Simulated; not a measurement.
# CaSi2 (R-3m): a Bloch–Grüneisen fit of the computed resistivity

Aim: condense the phonon-limited resistivity of CaSi2 (R-3m) into a transport Debye temperature and an amplitude, and test the fit on a temperature held back.

The resistivities were computed with an electronic-structure code (DFT PBEsol, scalar-relativistic, plane waves, PAW; PAW set soft_1) from the linearised Boltzmann equation with harmonic phonons, on q 3×3×3, k 9×9×9, scattering 12×12×12; the fit below is done by hand on them.

## (1) Computed resistivities

The structure is trigonal, space group R-3m (No. 166). Conventional cell: a = 3.812 Å, b = 3.812 Å, c = 15.645 Å, α = 90.00°, β = 90.00°, γ = 120.00°. Ca on site a has 8 Si at 3.06 to 3.09 Å as nearest neighbours. Around Si on site c lie 3 Si at 2.40 Å and 4 Ca at 3.06 to 3.09 Å.

This is the relaxed cell of the run, from steps not shown here.

The mean resistivity of the three axes from 50 to 800 K, with one row held back; the colder rows stay outside the fit and test it at the end:

| T (K) | ρ (μΩ cm) |
| --- | --- |
| 50 | 0.7738 |
| 77 | 3.136 |
| 100 | 6.113 |
| 150 | 13.87 |
| 200 | 21.89 |
| 300 | ? |
| 400 | 50.15 |
| 600 | 74.04 |
| 800 | 95.88 |

The resistivity is not converged: the component that moves most changes by 11 % between the two finest meshes at 300 K.

## (2) Model and fit

Bloch and Grüneisen's form is ρ(T) = A (T/Θ)⁵ J₅(Θ/T), with J₅(z) the integral of x⁵/((eˣ − 1)(1 − e⁻ˣ)) from 0 to z. It goes as T⁵ far below Θ and as A T/(4Θ) far above. For a trial Θ the best A is the geometric mean of ρ/[(T/Θ)⁵ J₅] over the rows, and the scatter of that ratio measures the fit:

| Θ (K) | A (μΩ cm) | scatter (%) |
| --- | --- | --- |
| 226 | 82.49 | 38.5 |
| 302 | 128.9 | 19.9 |
| 340 | 158.1 | 10.3 |
| 378 | 192.2 | 3.3 |
| 416 | 231.9 | 10.6 |
| 472 | 302.2 | 24.6 |
| 568 | 462.1 | 47.7 |

The scatter is least at Θ = 378 K, with A = 192.2 μΩ cm (3.3 % r.m.s.).

| T (K) | computed | fit |
| --- | --- | --- |
| 50 | 0.7738 | 0.7491 |
| 77 | 3.136 | 3.258 |
| 100 | 6.113 | 6.306 |
| 150 | 13.87 | 13.67 |
| 200 | 21.89 | 20.99 |
| 400 | 50.15 | 48.42 |
| 600 | 74.04 | 74.63 |
| 800 | 95.88 | 100.5 |

## (3) Prediction and check

At T = 300 K, Θ/T = 1.260, J₅ = 0.5777 and (T/Θ)⁵ = 0.3149, so the fit gives 34.97 μΩ cm. The computed value is 36.80 μΩ cm: the fit is off by -4.97 %. Outside its range, at 20 K, it gives 0.00992 against 0.0117 μΩ cm computed, 0.85 times that; at that temperature the run's own test moves by 45 % between meshes in the component that moves most. Among the rows used, the largest miss is +4.8 %, at 800 K.

## (4) Reading Θ and A

Θ = 378 K is 1.26 times ħω_log/k_B (301 K) and 0.62 of the highest phonon frequency (611 K). The high-temperature slope of the fit, A/(4Θ), is 0.127 μΩ cm/K. The same slope from the run's transport coupling and plasma energy, 2π k_B λ_tr/(ħ ε₀ ω_p²) with λ_tr = 0.215, 0.215, 0.240 (xx, yy, zz) and ħω_p = 2.21, 2.21, 2.96 (xx, yy, zz) eV, is 0.155 μΩ cm/K in the mean of the axes, +22.1 % from it. For comparison, the computed rows rise by 0.109 μΩ cm/K between the two hottest.

## (5) Outcome

| Item | Value |
| --- | --- |
| Θ | 378 K |
| A | 192.2 μΩ cm |
| scatter of the fit | 3.3 % |
| held-back row at 300 K, fit against computed | 34.97 against 36.80 μΩ cm |

Two numbers, Θ = 378 K and A = 192 μΩ cm, hold the computed ρ(T) from 50 to 800 K within 3.34 % r.m.s. and predict the held-back row within 4.97 %. At 20 K, outside the rows fitted, it gives 0.85 times the computed value. The misses are not random: the largest is +4.8 %, at 800 K. By the run's own test the resistivity at 300 K moves by 11 % between its two finest scattering meshes, in the component that moves most. The mean hides an anisotropy: at 300 K the components are 41.8, 41.8, 26.8 (xx, yy, zz) μΩ cm. The relaxed volume lies -2.6 % from the database entry, whose temperature is not recorded here; volume shifts the phonons and ρ. The fit describes the calculation: impurities, thermal expansion, changes of phase and anharmonicity are in neither.

Measured cost: 11 min on 4 threads of Intel Xeon Platinum 8488C (Sapphire Rapids), shared host (DFPT phonons and electron-phonon coupling, PBEsol, CaSi2, 3 atoms, k-mesh 9×9×9, cutoff 420 eV, q-mesh 3×3×3, dense mesh 12×12×12).

[Hosts, paths, dates, database ids (printed as entryN), source tags and the programs' standing remarks are cut or masked in the printed files.]
